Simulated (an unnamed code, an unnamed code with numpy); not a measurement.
# Carriers in InP, part 2 of 2

Aim: where do the bands of InP have their extrema, how heavy are electrons and holes, and what Seebeck coefficient follows?

unnamed code; DFT LDA, scalar-relativistic, plane waves, PAW.

So far, gap on the ground-state mesh (eV): step 2 (a first look on a coarse mesh) 0.478; step 3 (relaxing cell and atoms, k-mesh 10×10×10, smearing width 0.02 eV) 0.577. The relaxed cell has a = 5.827 Å (conventional setting).

The database entry behind the starting cell differs from later determinations by our own check (0.1 to 0.3 % short, probably kX units), so it need not match the best structure at ambient conditions.

### Step 6. Effective masses

Central differences along 13 directions give the curvature at each extremum. Two step lengths are used, which the caption names.

Input file input.yaml:

```yaml
crystal:
  lattice:
    - [0.0, 2.9135474917, 2.9135474917]
    - [2.9135474917, 0.0, 2.9135474917]
    - [2.9135474917, 2.9135474917, 0.0]
  atoms:
    - { symbol: In, position: [0.0, 0.0, 0.0] }
    - { symbol: P, position: [0.75, 0.75, 0.75] }
kpoints:
  mp_grid: { grid: [10, 10, 10] }
hamiltonian:
  xc: lda
scf:
  occupations: { method: gaussian, width: 0.01 }
  n_extra_bands: 8
output:
  eigenvalues: true
  eigenstates:
    kpoints:
      - [0.0, 0.0, 0.0]
      - [0.0, 0.003709644, 0.003709644]
      - [0.003709644, 0.0, 0.003709644]
      - [0.003709644, 0.003709644, 0.0]
      - [0.002623114, 0.002623114, 0.005246229]
      - [-0.002623114, 0.002623114, 0.0]
      - [0.002623114, 0.005246229, 0.002623114]
      - [-0.002623114, 0.0, 0.002623114]
      [... 204 more points cut here ...]
checkpoint:
  read: start.run
  write: ck
  compress: false
  write_wavefunctions: false
  write_every: 100000
```

The run is started by

```
$ dft run input.yaml --threads 16 --pin off --max-ram 61440MiB --backend cuda --events-out ev --progress --plain --runs-dir out
```

Numbers of over 12 decimals in the logs are rounded to 6 here.

Log:

```text
[...]
GPU FFT provider: cuFFT
GPU libraries: cuBLAS 13.8.1, cuFFT 12.4.0, cuSOLVER 12.3.2
[...]
Crystal: 2 atoms, lattice volume = 49.465 Å³
Basis set: ecut = 420 eV, 941 PW (Γ)
Bands: 17, of which v1, the nominal top of the filled ones, is band 9 counted from 1 (8 counted from 0)
Symmetry: 24 space group operations
[...]
k-points: 47 of 1000 (time reversal used)
[...]
GPU buffer pool allocated for 27000 grid points (all kernels)
[...]
SCF iter   2: F=-6183.552652 eV  HF=-6183.552652 eV  |F-HF|=2.73e-12  |Δ(HF+E_count)|=   5.92e-6  Δρ=1.86e-7  dr2=8.15e-12  ethr=1.00e-12  ⟨swp⟩=6.7  Hψ=3539  notcnv=0
SCF 1 converged in 2 iterations: F = -6183.552652 eV  dr2 = 8.15e-12
[...]
SCF converged after 2 iterations
Free energy (F): -6183.552652 eV
[...]
Internal energy: -6183.552652 eV  (E = F + TS)
E sigma→0 (E₀):  -6183.552652 eV
Fermi energy:    7.253583 eV
[...]
--- Band table (eV; the first three rows and the last of 47) ---
  k-point 0: bands = [... 5 lower, -4.7140, 6.9651, 6.9651, 6.9651, 7.5418, 10.9226, 10.9226, 10.9226, ... 4 higher]
  k-point 1: bands = [... 5 lower, -4.5948, 5.7438, 6.8334, 6.8334, 8.3648, 10.9918, 11.1167, 11.1167, ... 4 higher]
  k-point 2: bands = [... 5 lower, -4.2520, 4.1737, 6.5371, 6.5371, 8.6709, 11.5029, 11.5029, 11.6352, ... 4 higher]
  k-point 46: bands = [... 5 lower, -2.1314, 1.1497, 3.9446, 3.9626, 10.6283, 10.9283, 13.0074, 13.4201, ... 4 higher]
```

The job ended after 2.6 s (1 × NVIDIA GB200 with 16 threads of Arm Neoverse V2, shared host; peak memory 1 GiB).

This step gave:

- gap: 0.5767 eV
- least direct gap at the extrema: 0.5767 eV

Principal masses from central differences at 0.008 and 0.03 1/Å; none where several bands meet, where no mass tensor could be fitted or where the gap at the point is too small for a parabola. Band extrema:

```
      band          point  k1    k2    k3  valleys in the zone  degeneracy  E - E_VBM (eV)  direct gap there (eV)  m1 (m_e)  m2 (m_e)  m3 (m_e)  DOS mass of one valley (m_e)  conductivity mass (m_e)  non-parabolicity (1/eV)
conduction        (0,0,0)   0     0     0                    1           1          0.5767                 0.5767    0.0456    0.0456    0.0456                        0.0456                   0.0456                      1.8
conduction     (0,0,-0.5)   0     0  -0.5                    4           1           1.349                  2.366     0.132     0.132      2.01                         0.328                    0.192                        -
conduction  (0,-0.5,-0.5)   0  -0.5  -0.5                    3           1           1.572                   3.99     0.252     0.252      2.38                         0.533                    0.359                        -
   valence        (0,0,0)   0     0     0                    1           3               0                 0.5767         -         -         -                             -                        -                        -
```

Cartesian directions of the cell. Directional masses, by row:

```
      band          point  branch from the edge  offset from the edge (eV)  m along 100 (m_e)  m along 010 (m_e)  m along 001 (m_e)  m along 110 (m_e)  m along 101 (m_e)  m along 011 (m_e)  m along 111 (m_e)
conduction        (0,0,0)                     1                          0             0.0456             0.0456             0.0456             0.0456             0.0456             0.0456             0.0456
conduction     (0,0,-0.5)                     1                          0              0.192              0.192              0.192              0.349              0.133              0.133              0.148
conduction  (0,-0.5,-0.5)                     1                          0               2.38              0.252              0.252              0.456              0.456              0.252              0.359
   valence        (0,0,0)                     1                          0              0.412              0.412              0.412                2.5                2.5                2.5              0.931
   valence        (0,0,0)                     2                          0              0.412              0.412              0.412              0.411              0.411              0.411              0.931
   valence        (0,0,0)                     3                          0             0.0454             0.0454             0.0454             0.0416             0.0416             0.0416             0.0405
```

The refined gap is 0.577 eV, within a few meV of the value on the ground-state mesh. The valence top is threefold here, which spin–orbit coupling would split.

### Step 7. Transport from the interpolated bands

Boltzmann transport with one relaxation time: doping only moves the chemical potential, and τ drops out of the Seebeck and Hall coefficients.

This step: DFT LDA, scalar-relativistic, plane waves, PAW (unnamed code with numpy post-processing).

This step gave:

* hole density-of-states mass at 300 K: 1.25 m_e, all valleys
* electron density-of-states mass at 300 K: 0.071 m_e, all valleys; rough where light
* gap used: 0.5767 eV

Rigid bands, constant relaxation time; rows that the mesh does not resolve are left out; x, y and z agree. Transport, by row:

```
T (K)  doping (cm^-3, + holes)  mu - E_VBM (eV)  S x (uV/K)  sigma/tau x (1/(Ω m s))  kappa_e/tau x (W/(m K s))  S² sigma/tau x (W/(m K² s))  R_H, B along z (cm³/C)  Lorenz number (1e-8 V²/K²)  conductivity mass (m_e)  minority/majority carriers  mean S with tau ~ 1/DOS (uV/K)
  300                 -1.00e21            1.617       -38.9                  1.02e20                    7.53e14                      1.55e11                -0.00495                        2.46                    0.276                    2.40e-29                             4.8
  300                 -3.00e20            1.438       -48.4                  3.55e19                    2.75e14                      8.33e10                 -0.0176                        2.58                    0.238                    8.30e-26                            17.6
  300                 -1.00e20            1.251       -13.8                  1.52e19                    1.16e14                       2.89e9                 -0.0596                        2.54                    0.185                    3.40e-22                             9.8
  300                  1.00e17           0.1514       740.8                  5.46e15                    3.70e10                       3.00e9                      88                        2.26                    0.516                     3.40e-7                           668.3
  300                  1.00e18           0.0916       542.6                  5.47e16                    3.70e11                      1.61e10                    8.79                        2.26                    0.515                     3.40e-9                           470.3
  300                  3.00e18           0.0627       448.5                  1.64e17                    1.11e12                      3.31e10                    2.92                        2.26                    0.514                    3.70e-10                           376.1
  300                  1.00e19           0.0297       346.9                  5.52e17                    3.75e12                      6.64e10                   0.868                        2.27                    0.511                    3.10e-11                           274.3
  300                  3.00e19          -0.0038       258.6                  1.68e18                    1.15e13                      1.13e11                   0.281                        2.27                    0.502                    2.80e-12                           186.4
  300                  1.00e20          -0.0503       173.9                  5.84e18                    3.79e13                      1.77e11                   0.077                        2.16                    0.482                    1.40e-13                           113.9
  300                  3.00e20          -0.1127       101.7                  1.87e19                    1.16e14                      1.93e11                  0.0218                        2.06                    0.452                    4.20e-15                            77.5
  300                  1.00e21          -0.2478          41                  6.08e19                    4.28e14                      1.02e11                 0.00579                        2.34                    0.463                    6.70e-18                            22.6
  600                 -1.00e21              1.6       -73.4                  9.96e19                    1.46e15                      5.36e11                -0.00497                        2.44                    0.283                    4.00e-15                             3.4
  600                 -3.00e20            1.415       -89.5                  3.52e19                    6.13e14                      2.82e11                 -0.0178                        2.91                     0.24                    4.80e-13                            54.9
  600                 -1.00e20            1.226       -48.8                  1.52e19                    2.80e14                      3.61e10                 -0.0605                        3.08                    0.186                    5.50e-11                            22.1
  600                 -3.00e19           0.9517       -52.8                  6.92e18                    9.66e13                      1.93e10                   -0.21                        2.33                    0.122                     3.70e-8                            -3.1
  600                 -1.00e18           0.5686      -249.4                  3.39e17                    3.90e12                      2.11e10                    -6.3                        1.92                   0.0833                      0.0018                          -214.5
  600                  1.00e17           0.3528       143.4                  1.37e16                    4.22e12                       2.82e8                   -60.8                        51.4                        -                        0.16                          -521.1
  600                  1.00e18           0.2425       621.8                  6.04e16                    1.59e12                      2.33e10                    6.47                         4.4                    0.468                      0.0023                            52.1
  600                  3.00e18           0.1855       543.7                  1.79e17                    2.29e12                      5.28e10                    2.35                        2.14                    0.473                     2.50e-4                           393.3
  600                  1.00e19           0.1223       442.3                  5.96e17                    6.69e12                      1.17e11                    0.71                        1.87                    0.473                     2.20e-5                           373.1
  600                  3.00e19           0.0625       348.9                  1.80e18                    1.99e13                      2.19e11                   0.234                        1.84                    0.471                     2.30e-6                           289.5
  600                  1.00e20          -0.0096       248.8                  6.06e18                    6.67e13                      3.75e11                  0.0679                        1.83                    0.465                     1.70e-7                           197.8
  600                  3.00e20          -0.0927       161.4                  1.85e19                    2.08e14                      4.81e11                  0.0212                        1.87                    0.458                     1.20e-8                           124.4
  600                  1.00e21          -0.2389          81                  5.96e19                    7.73e14                      3.91e11                 0.00579                        2.16                    0.473                    2.10e-10                            50.5
  900                 -3.00e20            1.377      -123.2                  3.44e19                    9.83e14                      5.23e11                 -0.0182                        3.17                    0.246                     1.40e-8                            59.2
  900                 -1.00e20            1.184       -89.2                  1.50e19                    4.88e14                      1.19e11                  -0.062                        3.62                    0.188                     5.10e-7                            20.4
  900                 -3.00e19           0.9296       -85.5                  6.59e18                    1.50e14                      4.82e10                  -0.215                        2.54                    0.128                     4.50e-5                           -22.5
  900                 -1.00e19           0.7452      -135.3                  2.70e18                    5.27e13                      4.95e10                  -0.644                        2.17                    0.104                      0.0014                             -94
  900                 -3.00e18           0.6063      -209.9                  9.23e17                    2.19e13                      4.07e10                   -2.06                        2.63                   0.0942                       0.028                          -176.2
  900                 -1.00e18           0.5222      -245.4                  4.00e17                    2.26e13                      2.41e10                    -4.7                        6.28                        -                         0.2                          -245.8
  900                 -1.00e17           0.4646      -191.1                  2.30e17                    3.32e13                       8.38e9                   -7.21                        16.1                        -                        0.84                          -299.6
  900                  1.00e17           0.4509      -155.2                  2.06e17                    3.64e13                       4.96e9                   -7.52                        19.7                        -                        0.84                          -312.2
  900                  1.00e18           0.3973        93.8                  1.63e17                    4.54e13                       1.44e9                   -5.39                        30.9                        -                        0.22                          -357.2
  900                  3.00e18           0.3279       415.9                  2.23e17                    3.53e13                      3.85e10                 0.00358                        17.6                        -                       0.037                          -361.3
  900                  1.00e19           0.2364       470.6                  6.13e17                    2.13e13                      1.36e11                   0.563                        3.86                    0.462                      0.0036                           -55.6
  900                  3.00e19           0.1492       394.3                  1.80e18                    3.25e13                      2.80e11                   0.212                           2                    0.469                     3.90e-4                           246.5
  900                  1.00e20           0.0481       294.2                  6.01e18                    9.75e13                      5.20e11                  0.0634                         1.8                    0.469                     3.20e-5                             236
  900                  3.00e20          -0.0587         204                  1.80e19                    2.99e14                      7.50e11                  0.0204                        1.84                    0.469                     2.70e-6                           159.7
  900                  1.00e21          -0.2227       116.6                  5.81e19                    1.08e15                      7.89e11                 0.00569                        2.06                    0.485                     9.70e-8                            77.4
```

Mean of the diagonal. The Seebeck coefficient by p-type doping:

```
p-type doping (cm^-3)  300 K (μV/K)  600 K (μV/K)  900 K (μV/K)
               1.0e17           741           143          -155
               1.0e18           543           622          93.8
               3.0e18           448           544           416
               1.0e19           347           442           471
               3.0e19           259           349           394
               1.0e20           174           249           294
               3.0e20           102           161           204
               1.0e21            41            81           117
```

The density of states by energy, zero at the valence-band maximum; read off at these points:

energy (eV), density of states (states/eV/cell) and a bar:
```
    -1.50       1.60 #############################
    -1.46       1.66 ##############################
    -1.40       1.51 ###########################
    -1.36       1.67 ##############################
    -1.30       1.54 ############################
    -1.20       1.59 #############################
    -1.10       1.37 #########################
    -1.02       1.58 ############################
    -1.00       1.21 ######################
    -0.90       1.12 ####################
    -0.80       0.81 ##############
    -0.70       0.73 #############
    -0.60       0.60 ###########
    -0.50       0.53 ##########
    -0.40       0.35 ######
    -0.30       0.33 ######
    -0.20       0.27 #####
    -0.10       0.22 ####
     0.00       0.02 
     0.10       0.00 
     0.20       0.00 
     0.30       0.00 
     0.40       0.00 
     0.50       0.00 
     0.60       0.00 
     0.70       0.00 
     0.80       0.00 
     0.90       0.01 
     1.00       0.01 
     1.10       0.02 
     1.20       0.02 
     1.30       0.03 #
     1.40       0.10 ##
     1.50       0.16 ###
     1.60       0.26 #####
     1.70       0.47 ########
     1.80       0.64 ############
     1.90       0.68 ############
     2.00       0.88 ################
```

The hot, lightly doped rows show conduction by both carriers. Its onset is set by the gap, which a semilocal level does not get right.

Settings: bands on 14×14×14 points, 692 star functions (5 a point), sums on 90×90×90; no shift of the gap.

The thermal density-of-states mass of electrons, 0.071 mₑ, differs from 0.046 mₑ from the curvature and the valley count: the sum on the mesh is rough for so light a band.

### Step 8. Summary of results

| Property | Result |
| --- | --- |
| gap | 0.577 eV, direct |
| valence-band maximum | k = (0, 0, 0) |
| conduction-band minimum | k = (0, 0, 0) |
| electron masses (mₑ) | 0.0456, 0.0456, 0.0456 |
| hole masses along [100], from the top branch down (mₑ) | 0.412, 0.412, 0.0454 |
| hole masses along [111], from the top branch down (mₑ) | 0.931, 0.931, 0.0405 |
| Seebeck coefficient at 300 K, p-type 1e19 cm⁻³ (x, y, z) | 347, 347, 347 µV/K |

In words: InP has a direct gap of 0.58 eV at this level, from k = (0, 0, 0) to k = (0, 0, 0), with conductivity masses of 0.046 mₑ (from the curvature) for electrons and 0.52 mₑ (thermal average) for holes. The conduction valley is nearly isotropic. It turns non-parabolic quickly (1.8 per eV), so the mass rises with filling. The valence top is 3-fold degenerate, so holes have several branches whose masses depend on direction. Spin–orbit coupling, left out here, would split a branch off, which lowers the hole density of states and the p-type Seebeck coefficient. At 1e20 cm⁻³ and 300 K the power factor over τ is larger for holes, by a factor of 61; equal relaxation times are assumed, which favours heavy bands. At low doping and high temperature, carriers excited across this gap cut the Seebeck coefficient and raise the Lorenz number. Between 1e17 and 1e18 cm⁻³ the Seebeck coefficient of holes falls by 198 µV/K, the (k/e) ln 10 = 198 µV/K a decade of a non-degenerate gas. At 300 K and 1e18 cm⁻³ the holes give a Lorenz number of 2.26e-8 V²/K², against 1.86e-8 for one parabolic band: non-parabolic or further bands raise it, and so does an edge that the interpolation resolves poorly, so the value is rough. Semilocal functionals usually give gaps that are too small, and light masses that are too light along with them. Spin–orbit coupling is left out, which can shift and split bands of the heavier elements.

[Launcher and loader lines and one remark on files are left out of these logs.]

[Logs are printed without paths, hosts, clocks, repeated set-up lines and the standing remarks that a program may print on its own settings, such as how far it seeks lower states.]

[Hosts, paths, dates, database ids (printed as entryN), source tags and the programs' standing remarks are cut or masked in the printed files.]
